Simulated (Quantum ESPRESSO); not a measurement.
# Osmium (P6_3/mmc): functionals and potentials for phonons, part 2 of 3

Aim: how far do the phonons of Osmium (P6_3/mmc) hang on the functional and the potentials?

Quantum ESPRESSO 7.5; DFT LDA, scalar-relativistic, plane waves, PseudoDojo norm-conserving pseudopotentials.

So far. Step 5 (Linear response at Γ): The acoustic modes at Γ come out as far as 0.5 cm⁻¹ from zero, where they should vanish, a small numerical error.

### 6. Modes with the sum rule

A rigid shift of the crystal must cost nothing, but grids and finite bases break this; the acoustic sum rule is imposed before the matrix is diagonalised again.

File dynmat.in:

```
 &input
    fildyn='g.dyn',
    asr='crystal',
    fileig='dynmat.eig',
 /
```

Launch:

```
$ dynmat.x -in dynmat.in > dynmat.out
```

The log of the run:

```text
[banner, memory and clock lines left out]
Program DYNMAT v.7.5

     Reading Dynamical Matrix from file g.dyn
     ...Force constants read
     ...epsilon and Z* not read (not found on file)
     Acoustic Sum Rule: || Z*(ASR) - Z*(orig)|| =    0.000000E+00
     Acoustic Sum Rule: ||dyn(ASR) - dyn(orig)||=    4.181136E-06
     A direction for q was not specified:TO-LO splitting will be absent

     Polarizability (A^3 units)
     multiply by 1.000000 for Clausius-Mossotti correction
         0.000000    0.000000    0.000000
         0.000000    0.000000    0.000000
         0.000000    0.000000    0.000000

     IR activities are in (D/A)^2/amu units

# mode   [cm-1]    [THz]      IR
    1      0.00    0.0000    0.0000
    2      0.00    0.0000    0.0000
    3      0.00    0.0000    0.0000
    4    169.91    5.0938    0.0000
    5    169.91    5.0938    0.0000
    6    229.97    6.8943    0.0000
```

The job ended after 0.65 s (1 thread of Intel Xeon at 2.70GHz, shared host).

Unit eigenvectors of the mass-weighted matrix after the sum rule; no LO-TO term. Modes at Γ:

| mode | frequency (cm⁻¹) | symmetry |
| --- | --- | --- |
| 1 | 0.0 | acoustic |
| 2 | 0.0 | acoustic |
| 3 | 0.0 | acoustic |
| 4 | 169.9 | E2g |
| 5 | 169.9 | E2g |
| 6 | 230.0 | B1g |

Displacements in mode 4 (169.9 cm⁻¹), the largest set to 1:
```
Os1  0.00  1.00  0.00
Os2  0.00 -1.00  0.00
```

Displacements in mode 6 (230.0 cm⁻¹), the largest set to 1:
```
Os1  0.00  0.00  1.00
Os2  0.00  0.00 -1.00
```

The rule moves no optical mode by more than 0.1 cm⁻¹.

### 7. Relaxing the cell and atoms, PBE, PseudoDojo NC

Each level has its own equilibrium cell, and frequencies belong to that cell.

The potential files change with the level, under the same file names as before.

This step: DFT PBE, scalar-relativistic, plane waves, PseudoDojo norm-conserving pseudopotentials (Quantum ESPRESSO 7.5).

File relax.in:

```
 &control
    calculation='vc-relax',
    prefix='x',
    outdir='./tmp',
    pseudo_dir='./pseudo',
    tprnfor=.true.,
    tstress=.true.,
    forc_conv_thr=2.0d-05,
    etot_conv_thr=1.0d-07,
    nstep=40,
 /
 &system
    ibrav=0,
    nat=2,
    ntyp=1,
    ecutwfc=89,
    occupations='smearing',
    smearing='mv',
    degauss=0.02,
 /
 &electrons
    conv_thr=1.0d-11,
    mixing_beta=0.7,
    electron_maxstep=100,
 /
 &ions
 /
 &cell
    press_conv_thr=0.2,
 /
ATOMIC_SPECIES
 Os    190.2300  Os.upf
CELL_PARAMETERS angstrom
     2.713236644    0.000000000    0.000000000
    -1.356618322    2.349731861    0.000000000
     0.000000000    0.000000000    4.287612766
ATOMIC_POSITIONS crystal
 Os     0.333333333   0.666666667   0.250000000
 Os     0.666666667   0.333333333   0.750000000
K_POINTS automatic
 15 15 8 0 0 0
```

Launch:

```
$ OMP_NUM_THREADS=1 mpirun -n 4 pw.x -nk 4 -in relax.in > relax.out
```

The log of the run:

```text
[banners, grids, parts of the stress and lines that vanish by symmetry left out]
[banner, memory and clock lines left out]
Program PWSCF v.7.5

[...]
kinetic-energy cutoff     =      89.0000  Ry
     charge density cutoff     =     356.0000  Ry
     scf convergence threshold =      1.0E-11
[...]
energy convergence thresh.=      1.0E-07
     force convergence thresh. =      2.0E-05
     press convergence thresh. =      2.0E-01
     Exchange-correlation= PBE
                           (   1   4   3   4   0   0   0)
[...]
24 Sym. Ops., with inversion, found (12 have fractional translation)
[...]
number of k points=   135  Marzari-Vanderbilt smearing, width (Ry)=  0.0200
[...]
End of self-consistent calculation
[...]
the Fermi energy is    26.9874 ev
!    total energy              =    -404.75795801 Ry
[...]
charge density cutoff     =     356.0000  Ry
     scf convergence threshold =      1.0E-13
[...]
press convergence thresh. =      2.0E-01
     Exchange-correlation= PBE
                           (   1   4   3   4   0   0   0)
[...]
24 Sym. Ops., with inversion, found (12 have fractional translation)
[...]
number of k points=   135  Marzari-Vanderbilt smearing, width (Ry)=  0.0200
[...]
End of self-consistent calculation
[...]
the Fermi energy is    25.6656 ev
!    total energy              =    -404.76275990 Ry
[...]
convergence has been achieved in  10 iterations
[...]
atom    1 type  1   force =     0.00000000    0.00000000    0.00000000
     atom    2 type  1   force =     0.00000000    0.00000000    0.00000000
     Total force =     0.000000     Total SCF correction =     0.000000
[...]
total   stress  (Ry/bohr**3)                   (kbar)     P=        0.04
[...]
XML data file, charge density, pseudopotentials, collected wavefunctions
```

Run time: 2 min. Hardware: 4 MPI ranks.

The steps of the relaxation:

| step | energy less that of the first step (eV) | largest force (eV/Å) | pressure (GPa) | volume (Å³) |
| --- | --- | --- | --- | --- |
| 1 | 0.0000 | 0.0000 | 18.55 | 27.34 |
| 2 | 0.0240 | 0.0000 | -18.10 | 30.00 |
| 3 | -0.0650 | 0.0000 | -0.61 | 28.55 |
| 4 | -0.0652 | 0.0000 | -0.05 | 28.51 |
| 5 | -0.0652 | 0.0000 | 0.00 | 28.51 |
| 6 | -0.0653 | 0.0000 | 0.00 | 28.51 |

| conventional cell, symmetrised | before | after | change |
| --- | --- | --- | --- |
| a (Å) | 2.713 | 2.752 | +1.4 % |
| b (Å) | 2.713 | 2.752 | +1.4 % |
| c (Å) | 4.288 | 4.346 | +1.4 % |
| volume (Å³/atom) | 13.67 | 14.25 | +4.3 % |

Final coordinates:

```
CELL_PARAMETERS angstrom
2.75200 0.00000 0.00000
-1.37600 2.38330 0.00000
0.00000 0.00000 4.34640
ATOMIC_POSITIONS crystal
Os 0.33333 0.66667 0.25000
Os 0.66667 0.33333 0.75000
```

This step gave:

```yaml
volume_per_atom: 14.25 Å³
pressure: 0.003333 GPa
```

The volume changes by +4.3 % from the cell with which this run began.

### 8. Ground state, PBE, PseudoDojo NC

File scf.in:

```
 &control
    calculation='scf',
    prefix='x',
    outdir='./tmp',
    pseudo_dir='./pseudo',
    tprnfor=.true.,
    tstress=.true.,
 /
 &system
    ibrav=0,
    nat=2,
    ntyp=1,
    ecutwfc=74.0,
    occupations='smearing',
    smearing='mv',
    degauss=0.02,
 /
 &electrons
    conv_thr=1.0d-12,
    mixing_beta=0.7,
    electron_maxstep=100,
 /
ATOMIC_SPECIES
 Os    190.2300  Os.upf
CELL_PARAMETERS angstrom
     2.751999816    0.000000000    0.000000000
    -1.375999908    2.383301752    0.000000000
     0.000000000    0.000000000    4.346402137
ATOMIC_POSITIONS crystal
 Os     0.333333333   0.666666667   0.250000000
 Os     0.666666667   0.333333333   0.750000000
K_POINTS automatic
 15 15 8 0 0 0
```

Launch:

```
$ OMP_NUM_THREADS=1 mpirun -n 4 pw.x -nk 4 -in scf.in > scf.out
```

The log of the run:

```text
[banners, grids, parts of the stress and lines that vanish by symmetry left out]
[banner, memory and clock lines left out]
Program PWSCF v.7.5

[...]
kinetic-energy cutoff     =      74.0000  Ry
     charge density cutoff     =     296.0000  Ry
     scf convergence threshold =      1.0E-12
[...]
Exchange-correlation= PBE
                           (   1   4   3   4   0   0   0)
[...]
24 Sym. Ops., with inversion, found (12 have fractional translation)
[...]
number of k points=   135  Marzari-Vanderbilt smearing, width (Ry)=  0.0200
[...]
End of self-consistent calculation
[...]
the Fermi energy is    25.6656 ev
!    total energy              =    -404.76269273 Ry
[...]
convergence has been achieved in   9 iterations
[...]
atom    1 type  1   force =     0.00000000    0.00000000    0.00000000
     atom    2 type  1   force =     0.00000000    0.00000000    0.00000000
     Total force =     0.000000     Total SCF correction =     0.000000
[...]
total   stress  (Ry/bohr**3)                   (kbar)     P=        0.08
[...]
XML data file, charge density, pseudopotentials, collected wavefunctions
```

Elapsed: 21 s, on 4 MPI ranks.

This step gave:

| Property | Result |
| --- | --- |
| pressure | 0.008333 GPa |

### 9. Zone-centre response, PBE, PseudoDojo NC

It starts from a fresh copy of the ground state of step 8.

File ph.in:

```
phonons
 &inputph
    prefix='x',
    outdir='./tmp',
    fildyn='g.dyn',
    tr2_ph=1.0d-18,
    alpha_mix(1)=0.4,
    nmix_ph=8,
 /
0.000000000000 0.000000000000 0.000000000000
```

Launch:

```
$ OMP_NUM_THREADS=1 mpirun -n 4 ph.x -nk 4 -in ph.in > ph.out
```

The log of the run:

```text
[banners, grids, parts of the stress and lines that vanish by symmetry left out]
[banner, memory and clock lines left out]
Program PHONON v.7.5

[...]
Exchange-correlation= PBE
                           (   1   4   3   4   0   0   0)
[...]
kinetic-energy cut-off    =      74.0000  Ry
     charge density cut-off    =     296.0000  Ry
     convergence threshold     =      1.0E-18
[...]
Exchange-correlation= PBE
                           (   1   4   3   4   0   0   0)
[...]
q = (   0.0000000   0.0000000   0.0000000 )
     25 Sym.Ops. (with q -> -q+G )
     G cutoff =  202.7806  (  16587 G-vectors)     FFT grid: ( 30, 30, 48)
     number of k points=   135  Marzari-Vanderbilt smearing, width (Ry)=  0.0200
[...]
Mode symmetry, D_6h(6/mmm) point group:
[...]
Representation #   1 mode #   1
[...]
End of self-consistent calculation
     Convergence has been achieved
     Representation #   2 modes #   2   3
[...]
End of self-consistent calculation
     Convergence has been achieved
     Representation #   3 mode #   4
[...]
End of self-consistent calculation
     Convergence has been achieved
     Representation #   4 modes #   5   6
[...]
End of self-consistent calculation
     Convergence has been achieved
[...]
q = (    0.000000000   0.000000000   0.000000000 )
[...]
freq (    1) =       0.015797 [THz] =       0.526925 [cm-1]
     freq (    2) =       0.015797 [THz] =       0.526925 [cm-1]
     freq (    3) =       0.016051 [THz] =       0.535405 [cm-1]
     freq (    4) =       4.875813 [THz] =     162.639630 [cm-1]
     freq (    5) =       4.875813 [THz] =     162.639630 [cm-1]
     freq (    6) =       6.505678 [THz] =     217.006044 [cm-1]
[...]
Mode symmetry, D_6h(6/mmm) point group:
     freq (   1-   1) =          0.5  [cm-1]   --> A_2u            I
     freq (   2-   3) =          0.5  [cm-1]   --> E_1u            I
     freq (   4-   5) =        162.6  [cm-1]   --> E_2g            R
     freq (   6-   6) =        217.0  [cm-1]   --> B_1g
```

Elapsed: 5.5 min, on 4 MPI ranks.

This step gave:

```
largest acoustic frequency at the zone centre before the sum rule : 0.54 cm⁻¹
highest optical zone-centre mode (no LO-TO term)                  : 217.0 cm⁻¹
lowest optical zone-centre mode                                   : 162.6 cm⁻¹
```

The acoustic modes at Γ come out as far as 0.5 cm⁻¹ from zero, where they should vanish, a small numerical error.

### 10. Modes with the sum rule, PBE, PseudoDojo NC

dynmat.in is that of step 6.

Launch:

```
$ dynmat.x -in dynmat.in > dynmat.out
```

The log of the run:

```text
[banner, memory and clock lines left out]
Program DYNMAT v.7.5

     Reading Dynamical Matrix from file g.dyn
     ...Force constants read
     ...epsilon and Z* not read (not found on file)
     Acoustic Sum Rule: || Z*(ASR) - Z*(orig)|| =    0.000000E+00
     Acoustic Sum Rule: ||dyn(ASR) - dyn(orig)||=    7.004063E-06
     A direction for q was not specified:TO-LO splitting will be absent

     Polarizability (A^3 units)
     multiply by 1.000000 for Clausius-Mossotti correction
         0.000000    0.000000    0.000000
         0.000000    0.000000    0.000000
         0.000000    0.000000    0.000000

     IR activities are in (D/A)^2/amu units

# mode   [cm-1]    [THz]      IR
    1      0.00    0.0000    0.0000
    2      0.00    0.0000    0.0000
    3      0.00    0.0000    0.0000
    4    162.64    4.8758    0.0000
    5    162.64    4.8758    0.0000
    6    217.01    6.5057    0.0000
```

Wall time 0.7 s (1 thread).

Unit eigenvectors of the mass-weighted matrix after the sum rule; no LO-TO term. Modes at Γ:

| mode | frequency (cm⁻¹) | symmetry |
| --- | --- | --- |
| 1 | 0.0 | acoustic |
| 2 | 0.0 | acoustic |
| 3 | 0.0 | acoustic |
| 4 | 162.6 | E2g |
| 5 | 162.6 | E2g |
| 6 | 217.0 | B1g |

With PBE and PseudoDojo NC the highest optical mode lies at 217 cm⁻¹, -5.6 % from the first level, in a cell 4.3 % larger.

### 11. Check by a frozen phonon, PBE, PseudoDojo NC

The atoms are moved along one mode, by 0.015 Å at most in any Cartesian component, and the restoring forces give its frequency without the response code: a check of the response kernel of this functional.

File frozen.in:

```
 &control
    calculation='scf',
    prefix='x',
    outdir='./tmp',
    pseudo_dir='./pseudo',
    tprnfor=.true.,
 /
 &system
    ibrav=0,
    nat=2,
    ntyp=1,
    ecutwfc=74.0,
    occupations='smearing',
    smearing='mv',
    degauss=0.02,
 /
 &electrons
    conv_thr=1.0d-11,
    mixing_beta=0.7,
    electron_maxstep=100,
 /
ATOMIC_SPECIES
 Os    190.2300  Os.upf
CELL_PARAMETERS angstrom
     2.751999816    0.000000000    0.000000000
    -1.375999908    2.383301752    0.000000000
     0.000000000    0.000000000    4.346402137
ATOMIC_POSITIONS crystal
 Os     0.333333333   0.666666667   0.253451130
 Os     0.666666667   0.333333333   0.746548870
K_POINTS automatic
 15 15 8 0 0 0
```

Launch:

```
$ OMP_NUM_THREADS=1 mpirun -n 4 pw.x -nk 4 -in frozen.in > frozen.out
```

The log of the run:

```text
[banner, memory and clock lines left out]
Program PWSCF v.7.5

     Message from routine setup:
     using ibrav=0 with symmetry is DISCOURAGED, use correct ibrav instead

     G-vector sticks info

     bravais-lattice index     =            0
     lattice parameter (alat)  =       5.2005  a.u.
     unit-cell volume          =     192.3774 (a.u.)^3
     number of atoms/cell      =            2
     number of atomic types    =            1
     number of electrons       =        32.00
     number of Kohn-Sham states=           20
     kinetic-energy cutoff     =      74.0000  Ry
     charge density cutoff     =     296.0000  Ry
     scf convergence threshold =      1.0E-11
     mixing beta               =       0.7000
     number of iterations used =            8  plain     mixing
     Exchange-correlation= PBE
                           (   1   4   3   4   0   0   0)

     celldm(1)=   5.200526  celldm(2)=   0.000000  celldm(3)=   0.000000
     celldm(4)=   0.000000  celldm(5)=   0.000000  celldm(6)=   0.000000

     crystal axes: (cart. coord. in units of alat)
               a(1) = (   1.000000   0.000000   0.000000 )
               a(2) = (  -0.500000   0.866025   0.000000 )
               a(3) = (   0.000000   0.000000   1.579361 )

     reciprocal axes: (cart. coord. in units 2 pi/alat)
               b(1) = (  1.000000  0.577350 -0.000000 )
               b(2) = (  0.000000  1.154701  0.000000 )
               b(3) = (  0.000000 -0.000000  0.633167 )

     PseudoPot. # 1 for Os read from file:
     ./pseudo/Os.upf
     Pseudo is Norm-conserving + core correction, Zval = 16.0
     Using radial grid of 1344 points,  8 beta functions with:
                l(1) =   0
                l(2) =   0
                l(3) =   1
                l(4) =   1
                l(5) =   2
                l(6) =   2
                l(7) =   3
                l(8) =   3

     atomic species   valence    mass     pseudopotential
     Os               16.00   190.23000     Os( 1.00)

     12 Sym. Ops., with inversion, found

   Cartesian axes

     site n.     atom                  positions (alat units)
         1        Os     tau(   1) = (  -0.0000000   0.5773503   0.4002909  )
         2        Os     tau(   2) = (   0.5000000   0.2886751   1.1790704  )

     number of k points=   192  Marzari-Vanderbilt smearing, width (Ry)=  0.0200

     Number of k-points >= 100: set verbosity='high' to print them.

     Dense  grid:    16587 G-vectors     FFT dimensions: (  30,  30,  45)

     Initial potential from superposition of free atoms

     starting charge      31.9996, renormalised to      32.0000
     Starting wfcs are   20 randomized atomic wfcs

     per-process dynamical memory:    46.1 Mb

     Self-consistent Calculation

     iteration #  1     ecut=    74.00 Ry     beta= 0.70
     Davidson diagonalization with overlap
     ethr =  1.00E-02,  avg # of iterations =  3.0

     Threshold (ethr) on eigenvalues was too large:
     Diagonalizing with lowered threshold

     Davidson diagonalization with overlap
     ethr =  1.74E-04,  avg # of iterations =  2.4

     total energy              =    -404.74522523 Ry
     estimated scf accuracy    <       0.06403534 Ry

     iteration #  2     ecut=    74.00 Ry     beta= 0.70
     Davidson diagonalization with overlap
     ethr =  2.00E-04,  avg # of iterations =  2.1

     total energy              =    -404.76070684 Ry
     estimated scf accuracy    <       0.00644326 Ry

     iteration #  3     ecut=    74.00 Ry     beta= 0.70
     Davidson diagonalization with overlap
     ethr =  2.01E-05,  avg # of iterations =  2.1

     total energy              =    -404.76201888 Ry
     estimated scf accuracy    <       0.00037197 Ry

     iteration #  4     ecut=    74.00 Ry     beta= 0.70
     Davidson diagonalization with overlap
     ethr =  1.16E-06,  avg # of iterations =  2.2

     total energy              =    -404.76210914 Ry
     estimated scf accuracy    <       0.00022515 Ry

     iteration #  5     ecut=    74.00 Ry     beta= 0.70
     Davidson diagonalization with overlap
     ethr =  7.04E-07,  avg # of iterations =  2.0

     total energy              =    -404.76214685 Ry
     estimated scf accuracy    <       0.00000108 Ry

     iteration #  6     ecut=    74.00 Ry     beta= 0.70
     Davidson diagonalization with overlap
     ethr =  3.38E-09,  avg # of iterations =  2.7

     total energy              =    -404.76214731 Ry
     estimated scf accuracy    <       0.00000037 Ry

     iteration #  7     ecut=    74.00 Ry     beta= 0.70
     Davidson diagonalization with overlap
     ethr =  1.17E-09,  avg # of iterations =  2.0

     total energy              =    -404.76214737 Ry
     estimated scf accuracy    <          4.3E-09 Ry

     iteration #  8     ecut=    74.00 Ry     beta= 0.70
     Davidson diagonalization with overlap
     ethr =  1.33E-11,  avg # of iterations =  2.7

     total energy              =    -404.76214737 Ry
     estimated scf accuracy    <          1.6E-09 Ry

     iteration #  9     ecut=    74.00 Ry     beta= 0.70
     Davidson diagonalization with overlap
     ethr =  5.02E-12,  avg # of iterations =  2.0

     total energy              =    -404.76214737 Ry
     estimated scf accuracy    <          3.4E-11 Ry

     iteration # 10     ecut=    74.00 Ry     beta= 0.70
     Davidson diagonalization with overlap
     ethr =  1.07E-13,  avg # of iterations =  2.2

     End of self-consistent calculation

     Number of k-points >= 100: set verbosity='high' to print the bands.

     the Fermi energy is    25.6673 ev

!    total energy              =    -404.76214737 Ry
     estimated scf accuracy    <          2.6E-13 Ry
     smearing contrib. (-TS)   =       0.00012961 Ry
     internal energy E=F+TS    =    -404.76227698 Ry

     The total energy is F=E-TS. E is the sum of the following terms:
     one-electron contribution =     -45.54894441 Ry
     hartree contribution      =      46.01496941 Ry
     xc contribution           =     -82.59101392 Ry
     ewald contribution        =    -322.63728805 Ry

     convergence has been achieved in  10 iterations

     Forces acting on atoms (cartesian axes, Ry/au):

     atom    1 type  1   force =     0.00000000    0.00000000   -0.01926034
     atom    2 type  1   force =     0.00000000    0.00000000    0.01926034

     Total force =     0.027238     Total SCF correction =     0.000004

     XML data file, charge density, pseudopotentials, collected wavefunctions
```

Wall time 31 s (4 MPI ranks); 2 min of CPU time.

Read from the output:

```yaml
frequency_from_the_forces: 217.2 cm⁻¹
frequency_from_linear_response: 217 cm⁻¹
```

The forces give 217.2 cm⁻¹ against 217.0 cm⁻¹ from linear response after the sum rule.

(Part 2 of 3 ends here.)

[Host names and launcher messages were left out of these logs when they were recorded.]

[Logs are printed without paths, hosts, clocks, repeated set-up lines and the standing remarks that a program may print on its own settings, such as how far it seeks lower states.]

[Hosts, paths, dates, database ids (printed as entryN), source tags and the programs' standing remarks are cut or masked in the printed files.]
